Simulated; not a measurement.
**Charge state +1 of H_O in MgO (Fm-3m)**

How does the lattice of MgO (Fm-3m) respond to H_O at charge +1, and which states lie at the filling edge? The model is a cell of 54 host atoms with 1 O taken out and 1 H put in.

Main program and level: unnamed code; plane-wave PAW DFT, PBEsol; relaxation and single points of a defect supercell at fixed charge in a uniform background.

## (1) Set-up

The cell holds 54 atoms: 27 Mg, 26 O and 1 H. Cell: a = 8.940 Å, b = 8.940 Å, c = 8.940 Å, α = 60.0°, β = 60.0°, γ = 60.0°. It derives from MgO (space group Fm-3m). Nearest the centre at fractional (0.500, 0.500, 0.500): H28 at 0.00 Å, Mg51 at 2.11 Å, Mg47 at 2.11 Å, Mg35 at 2.11 Å, Mg45 at 2.11 Å, Mg29 at 2.11 Å, Mg33 at 2.11 Å, O30 at 2.98 Å. The cell carries charge +1.

As a file:

```xyz
54
Lattice="0.0000 6.3216 6.3216 6.3216 0.0000 6.3216 6.3216 6.3216 0.0000" Properties=species:S:1:pos:R:3 pbc="T T T"
Mg    0.0000    0.0000    0.0000
O     2.1072    2.1072    2.1072
Mg    2.1072    2.1072    0.0000
O     4.2144    4.2144    2.1072
Mg    4.2144    4.2144    0.0000
O     6.3216    6.3216    2.1072
Mg    2.1072    0.0000    2.1072
O     4.2144    2.1072    4.2144
Mg    4.2144    2.1072    2.1072
O     6.3216    4.2144    4.2144
Mg    6.3216    4.2144    2.1072
O     8.4288    6.3216    4.2144
Mg    4.2144    0.0000    4.2144
O     6.3216    2.1072    6.3216
Mg    6.3216    2.1072    4.2144
O     8.4288    4.2144    6.3216
Mg    8.4288    4.2144    4.2144
O    10.5360    6.3216    6.3216
Mg    0.0000    2.1072    2.1072
O     2.1072    4.2144    4.2144
Mg    2.1072    4.2144    2.1072
O     4.2144    6.3216    4.2144
Mg    4.2144    6.3216    2.1072
O     6.3216    8.4288    4.2144
Mg    2.1072    2.1072    4.2144
O     4.2144    4.2144    6.3216
Mg    4.2144    4.2144    4.2144
H     6.3216    6.3216    6.3216
Mg    6.3216    6.3216    4.2144
O     8.4288    8.4288    6.3216
Mg    4.2144    2.1072    6.3216
O     6.3216    4.2144    8.4288
Mg    6.3216    4.2144    6.3216
O     8.4288    6.3216    8.4288
Mg    8.4288    6.3216    6.3216
O    10.5360    8.4288    8.4288
Mg    0.0000    4.2144    4.2144
O     2.1072    6.3216    6.3216
Mg    2.1072    6.3216    4.2144
O     4.2144    8.4288    6.3216
Mg    4.2144    8.4288    4.2144
O     6.3216   10.5360    6.3216
Mg    2.1072    4.2144    6.3216
O     4.2144    6.3216    8.4288
Mg    4.2144    6.3216    6.3216
O     6.3216    8.4288    8.4288
Mg    6.3216    8.4288    6.3216
O     8.4288   10.5360    8.4288
Mg    4.2144    4.2144    8.4288
O     6.3216    6.3216   10.5360
Mg    6.3216    6.3216    8.4288
O     8.4288    8.4288   10.5360
Mg    8.4288    8.4288    8.4288
O    10.5360   10.5360   10.5360
```

The host's dielectric constants go in as inputs: 3.25 for the electrons alone, 10.37 with the ions, from a response run on this crystal (DFPT, PBEsol) at that run's own cell.

The cell's shortest repeat is 8.9 Å.

## (2) Relaxation, PBEsol

Each atom starts 0.05 Å or so off its site in a random direction: a symmetric start keeps its symmetry, and would miss off-centre moves and Jahn–Teller distortions. Forces are taken at the zone centre alone. The cell holds 1 electron fewer than the neutral one, with a uniform background that keeps it neutral on the whole.

The input, qp1.relax_smeared/input.yaml:

```yaml
crystal:
  lattice:
    - [0.0, 2.1072019, 2.1072019]
    - [2.1072019, 0.0, 2.1072019]
    - [2.1072019, 2.1072019, 0.0]
  atoms:
    - { symbol: Mg, position: [0.0, 0.0, 0.0] }
    - { symbol: O, position: [0.5, 0.5, 0.5] }
  supercell: [3, 3, 3]
  defects: [{ substitution: { at: 27, symbol: H } }]
total_charge: 1
basis:
  ecutwfc: 420
  xc_grid: 2
hamiltonian:
  xc: pbesol
kpoints:
  mp_grid: { grid: [1, 1, 1] }
scf:
  occupations: { method: fermi_dirac, width: 0.01 }
  max_iter: 60
output:
  forces: true
  charged_corrections: { epsilon: 3.25, static_epsilon: 10.37 }
relax:
  f_tol: 0.01
  max_steps: 80
  random_displacement: { amplitude: 0.05, seed: 7 }
checkpoint:
  write: "../qp1.relax_smeared.run"
  compress: false
  write_wavefunctions: true
  write_every: 100000
```

Started as:

```console
> dft run input.yaml --threads 4 --pin off --max-ram 7536MiB --backend cpu --events-out ev --progress --plain --runs-dir out
```

Numbers of over 12 decimals in the logs are rounded to 6 here.

The program printed:

```text
[... repeated set-up lines and file paths are left out, and long positions are rounded to six places ...]
Engine: dft, x86_64-unknown-linux-gnu
Pseudopotentials: kind: paw
Pseudopotential: Mg, paw, valence charge 10, recommended cutoff 420 eV (normal), Mg.paw
Pseudopotential: O, paw, valence charge 6, recommended cutoff 420 eV (normal), O.paw
Pseudopotential: H, paw, valence charge 1, recommended cutoff 420 eV (normal), H.paw
Functional definition: PBEsol
  exchange = pbesol_x
  correlation = pbesol_c
Crystal: 54 atoms, lattice volume = 505.257 Å³
Basis set: ecut = 420 eV, 9841 PW (Γ), exchange–correlation on 120×120×120 points (8 copies of the dense FFT grid, shifted against one another)
Bands: 267, of which v1, the nominal top of the filled ones, is band 213 counted from 1 (212 counted from 0)
Symmetry: 1 space group operations
k-points: 1
Non-local potential: Mg, projectors of the file, l = 0: 3, l = 1: 2, l = 2: 1
Non-local potential: O, projectors of the file, l = 0: 2, l = 1: 2, l = 2: 1
Non-local potential: H, projectors of the file, l = 0: 2, l = 1: 1
PAW form: soft (Blöchl's): semilocal exchange-correlation on the pseudo side does not see the compensation charge
PAW frozen core: Mg, regenerated for the run's functional, and the local potential with it (the file was generated under x = pbe(κ = 0.804, μ = 0.219515), c = pbe(β = 0.066725))
PAW frozen core: O, regenerated for the run's functional, and the local potential with it (the file was generated under x = pbe(κ = 0.804, μ = 0.219515), c = pbe(β = 0.066725))
PAW one-centre angular grid: Mg, 110 points (default); XC on 64 Gauss nodes
PAW one-centre angular grid: O, 110 points (default); XC on 64 Gauss nodes
PAW one-centre angular grid: H, 110 points (default); XC on 64 Gauss nodes
Initial density: superposition of atomic densities (neutral atoms scaled as one to the charged cell's electrons: chi_scale 0, normalization atom), corrected by the library's trained network
Initial wavefunctions: pseudopotential atomic-orbital guess
Functional: x = pbesol(κ = 0.804, μ = 0.123457), c = pbesol(β = 0.046)
SCF iter   1: F=—  HF=-66308.058787 eV  |F-HF|=—  |Δ(HF+E_count)|=         —  Δρ=8.95e-3  dr2=5.32e-1  ethr=1.77e-3  ⟨swp⟩=5.0  Hψ=1057  notcnv=0  defer=33
preconditioner: auto → Resta (q_TF=auto, 2.652 Å⁻¹)  ε∞=3.4  [insulator: Δε(μ)=4.646 eV  Ē_g=15.366 eV  σ=0.010 eV  W_gap=1.00  n_scr=168 (ndim 8)  ℏωp=23.9 eV  f_vac=0.000  D(μ)=0.00/eV (n_scr^D=0)  ε∞_Penn≈3.4]
SCF iter   2: F=—  HF=-66307.925779 eV  |F-HF|=—  |Δ(HF+E_count)|=   1.33e-1  Δρ=3.84e-3  dr2=1.59e-1  ethr=1.25e-4  ⟨swp⟩=2.0  Hψ=312  notcnv=0  defer=50
SCF iter   3: F=—  HF=-66307.867769 eV  |F-HF|=—  |Δ(HF+E_count)|=   5.80e-2  Δρ=8.62e-4  dr2=9.81e-3  ethr=3.73e-5  ⟨swp⟩=3.0  Hψ=303  notcnv=0  defer=50
SCF iter   4: F=—  HF=-66307.864119 eV  |F-HF|=—  |Δ(HF+E_count)|=   3.65e-3  Δρ=2.55e-4  dr2=4.02e-4  ethr=2.30e-6  ⟨swp⟩=2.0  Hψ=498  notcnv=0  defer=50
SCF iter   5: F=—  HF=-66307.863127 eV  |F-HF|=—  |Δ(HF+E_count)|=   9.92e-4  Δρ=1.06e-4  dr2=4.95e-5  ethr=9.43e-8  ⟨swp⟩=2.0  Hψ=321  notcnv=0  defer=50
SCF iter   6: F=—  HF=-66307.863113 eV  |F-HF|=—  |Δ(HF+E_count)|=   1.43e-5  Δρ=2.14e-5  dr2=2.92e-6  ethr=1.16e-8  ⟨swp⟩=2.0  Hψ=322  notcnv=0  defer=50
SCF iter   7: F=-66307.863112 eV  HF=-66307.863112 eV  |F-HF|=1.91e-7  |Δ(HF+E_count)|=   6.89e-7  Δρ=8.36e-6  dr2=2.58e-7  ethr=5.87e-10  ⟨swp⟩=4.0  Hψ=845  notcnv=0
SCF 1 converged in 7 iterations: F = -66307.863112 eV  dr2 = 2.58e-7
  greatest PAW one-centre occupation: 1.000 electrons in one spin orbital (limit 2), on the Mg atom at site 20 (counted from 0), in its partial waves of l = 0
relax step   1: F+E_penalty+E_count = -66307.86311177 eV  Δ(F+E_penalty+E_count) = +0.000e0 eV  max|allowed force component| = 2.229e0 eV/Å  Δτ_max = 0.0000 Å  (7 SCF iters, dr2 threshold 2.50e-6 eV, accepted)
[... the SCF cycles and remarks between the steps are left out from here to the last step ...]
relax step   2: F+E_penalty+E_count = -66309.09978003 eV  Δ(F+E_penalty+E_count) = -1.237e0 eV  max|allowed force component| = 7.101e-1 eV/Å  Δτ_max = 0.1244 Å  (6 SCF iters, dr2 threshold 1.00e-4 eV, accepted)
relax step   3: F+E_penalty+E_count = -66309.40568133 eV  Δ(F+E_penalty+E_count) = -3.059e-1 eV  max|allowed force component| = 1.397e-2 eV/Å  Δτ_max = 0.0577 Å  (5 SCF iters, dr2 threshold 3.15e-5 eV, accepted)
relax step   4: F+E_penalty+E_count = -66309.40568767 eV  Δ(F+E_penalty+E_count) = -6.341e-6 eV  max|allowed force component| = 1.403e-2 eV/Å  Δτ_max = 0.0000 Å  (4 SCF iters, accepted)
SCF iter   1: F=—  HF=-66309.406867 eV  |F-HF|=—  |Δ(HF+E_count)|=         —  Δρ=1.47e-4  dr2=6.50e-5  ethr=2.15e-7  ⟨swp⟩=4.0  Hψ=545  notcnv=0  defer=50
SCF iter   2: F=—  HF=-66309.405869 eV  |F-HF|=—  |Δ(HF+E_count)|=   9.99e-4  Δρ=7.85e-5  dr2=1.92e-5  ethr=1.53e-8  ⟨swp⟩=1.0  Hψ=308  notcnv=0  defer=50
SCF iter   3: F=—  HF=-66309.405865 eV  |F-HF|=—  |Δ(HF+E_count)|=   3.75e-6  Δρ=2.65e-5  dr2=2.69e-6  ethr=4.51e-9  ⟨swp⟩=2.0  Hψ=385  notcnv=0  defer=50
SCF iter   4: F=-66309.405864 eV  HF=-66309.405864 eV  |F-HF|=2.12e-9  |Δ(HF+E_count)|=   6.28e-7  Δρ=5.13e-6  dr2=7.39e-8  ethr=2.35e-11  ⟨swp⟩=3.0  Hψ=978  notcnv=0
SCF 5 converged in 4 iterations: F = -66309.405864 eV  dr2 = 7.39e-8
relax step   5: F+E_penalty+E_count = -66309.40586421 eV  Δ(F+E_penalty+E_count) = -1.765e-4 eV  max|allowed force component| = 4.615e-4 eV/Å  Δτ_max = 0.0015 Å  (4 SCF iters, accepted)
NSCF: frozen V_eff on 1 k-points
the band table was solved once a step of the walk had ended and its energy, with any forces and stress, was formed, with the checks that follow a solve (1052 applications of the Hamiltonian). They found nothing against the state; [...]
SCF converged after 4 iterations
Free energy (F): -66309.405864 eV
Harris-Foulkes:  -66309.405864 eV  (|F-HF|=2.12e-9)
Internal energy: -66309.405864 eV  (E = F + TS)
E sigma→0 (E₀):  -66309.405864 eV
Fermi energy:    10.357335 eV
--- Per-component energies (eV) ---
  E_band       = -7937.733655
  E_kinetic    = 6714.187016
  E_local      = -43603.955120  (includes V_loc(G=0)·N_el)
  E_nonlocal   = 3833.276631
  E_hartree    = 15130.682441
  E_xc         = -2730.901448
  E_vxc        = -3519.006598  (∫ρ·V_xc dr)
  E_paw        = -11543.892091  (= ΣΔE_a)
  E_vpaw       = -1623.658951  (= ΣTr[D̂ρ^β])
  E_aug_tail   = 0.064403  (compensation charges beyond the density's cutoff)
  E_ewald      = -34111.374463
  E_core_change = 2.506767  (= ΣΔE_core)
  E_smearing   = -0.000000  (= −TS)
  E_closure    = 0.000000  (closes the sum)
  E_deformation_potential = 18.186838  (in the stress; not in F)
  Σ components = -66309.405864   (vs F -66309.405864, Δ=0.00e0)
--- Forces (eV/Å), atoms counted from 1 ---
  atom   1  Mg     0.00019289     0.00012216     0.00009174
  atom   2  O     -0.00005837    -0.00011582     0.00004628
  [... 9 atoms left out ...]
  atom  12  O     -0.00018326     0.00006375     0.00044325
  [... 15 atoms left out ...]
  atom  28  H     -0.00009875     0.00003737     0.00008471
  atom  29  Mg    -0.00000164     0.00006631    -0.00043803
  atom  30  O     -0.00015086    -0.00030819     0.00000150
  [... 1 atom left out ...]
  atom  32  O     -0.00007697     0.00012027    -0.00011791
  atom  33  Mg     0.00005596    -0.00044117     0.00014920
  [... 1 atom left out ...]
  atom  35  Mg     0.00034742     0.00000088    -0.00019615
  [... 9 atoms left out ...]
  atom  45  Mg    -0.00031108    -0.00007909     0.00010852
  [... 1 atom left out ...]
  atom  47  Mg    -0.00010983     0.00012133    -0.00007475
  [... 3 atoms left out ...]
  atom  51  Mg    -0.00007822    -0.00010091     0.00023535
  [... 3 atoms left out ...]
  max |Σ_I F_I| component: 9.47e-5 eV/Å
--- Charged-cell corrections in eV (Makov–Payne, q = +1.000 e, ε = 10.370) ---
  F (periodic)     = -66309.405864  (uncorrected; the corrections below are reported, never added to it)
  E_corr1          = +0.251775  (monopole, q²α_M/2εL)
  F Makov-Payne    = -66309.154090  (F + E_corr1; no measured alignment; for a localised charge, not one spread in a band: unchecked)
  no potential alignment in this run, which stands beside a crystal: run the host's input off dft write-host-input, and read the two finished runs by dft place-levels (neither reads a slab, a wire or a sheet, whose cell leaves a vacuum)
--- Band table (eV) ---
  k-point 0: bands = ["-64.1513", "-64.1496", "-64.1496", "-64.1496", [... 259 left out ...] "20.1514", "20.1515", "20.2431", "20.2431"]
--- Relaxed structure (5 steps of the walk, 5 accepted, 0 SCFs on fresh bases) ---
  F+E_penalty+E_count = -66309.40586421 eV   max|allowed force component| = 4.615e-4 eV/Å
  atoms:
    - { symbol: Mg, position: [-0.000990, 0.000697, 0.000126] }
    - { symbol: O, position: [0.165495, 0.167189, 0.166615] }
    [... 9 atoms left out ...]
    - { symbol: O, position: [0.168667, 0.500701, 0.830467] }
    [... 15 atoms left out ...]
    - { symbol: H, position: [0.499004, 0.500703, 0.500132] }
    - { symbol: Mg, position: [0.324828, 0.326524, 0.674307] }
    - { symbol: O, position: [0.499011, 0.500701, 0.830467] }
    [... 1 atom left out ...]
    - { symbol: O, position: [0.499009, 0.831040, 0.169790] }
    - { symbol: Mg, position: [0.324829, 0.674880, 0.325950] }
    [... 1 atom left out ...]
    - { symbol: Mg, position: [0.324829, 0.674886, 0.674306] }
    [... 9 atoms left out ...]
    - { symbol: Mg, position: [0.673190, 0.326520, 0.325948] }
    [... 1 atom left out ...]
    - { symbol: Mg, position: [0.673193, 0.326519, 0.674312] }
    [... 3 atoms left out ...]
    - { symbol: Mg, position: [0.673190, 0.674883, 0.325947] }
    [... 3 atoms left out ...]
```

Wall time 8.4 s (4 threads of Intel Xeon Platinum 8488C (Sapphire Rapids), shared host); peak memory 0.85 GiB.

Step by step:

| step | energy less that of the first step (eV) | largest force component (eV/Å) |
| --- | --- | --- |
| 1 | 0.0000 | 2.2286 |
| 2 | -1.2367 | 0.7101 |
| 3 | -1.5426 | 0.0140 |
| 4 | -1.5426 | 0.0140 |
| 5 | -1.5428 | 0.0005 |

The atoms that moved most (Å, from the sites as typed, ahead of the random displacement, the mean shift of all atoms taken out):

| atom | dx | dy | dz | length |
| --- | --- | --- | --- | --- |
| Mg47 | 0.000 | 0.095 | 0.000 | 0.095 |
| Mg51 | 0.000 | 0.000 | 0.095 | 0.095 |
| Mg35 | 0.095 | 0.000 | 0.000 | 0.095 |
| Mg45 | -0.095 | 0.000 | 0.000 | 0.095 |
| Mg29 | 0.000 | 0.000 | -0.095 | 0.095 |
| Mg33 | 0.000 | -0.095 | 0.000 | 0.095 |
| O32 | 0.000 | 0.019 | -0.019 | 0.027 |
| O26 | 0.019 | 0.019 | 0.000 | 0.027 |

The largest force component ends at 0.0005 eV/Å, within the tolerance of 0.01 eV/Å. The energy fell by 1.54 eV, counted from the randomly displaced start.

Neighbours of H28 at the end:

| atom | distance (Å) |
| --- | --- |
| Mg29 | 2.202 |
| Mg35 | 2.202 |
| Mg33 | 2.202 |
| Mg51 | 2.202 |
| Mg45 | 2.202 |
| Mg47 | 2.202 |
| O12 | 2.953 |
| O30 | 2.953 |
| O10 | 2.953 |
| O16 | 2.953 |
| O24 | 2.953 |
| O32 | 2.953 |
| O34 | 2.953 |
| O22 | 2.953 |
| O26 | 2.953 |
| O46 | 2.953 |

[end of part 1 of 2]

[Logs are printed without paths, hosts, clocks, repeated set-up lines and the standing remarks that a program may print on its own settings, such as how far it seeks lower states.]

[Hosts, paths, dates, database ids (printed as entryN), source tags and the programs' standing remarks are cut or masked in the printed files.]

[A defect's name tells the site on which it was built; relaxed atoms can leave that site.]

[For some hosts the program warned that the k-mesh of the response run may be too coarse for force constants and the static dielectric constant; such warnings are not shown here.]
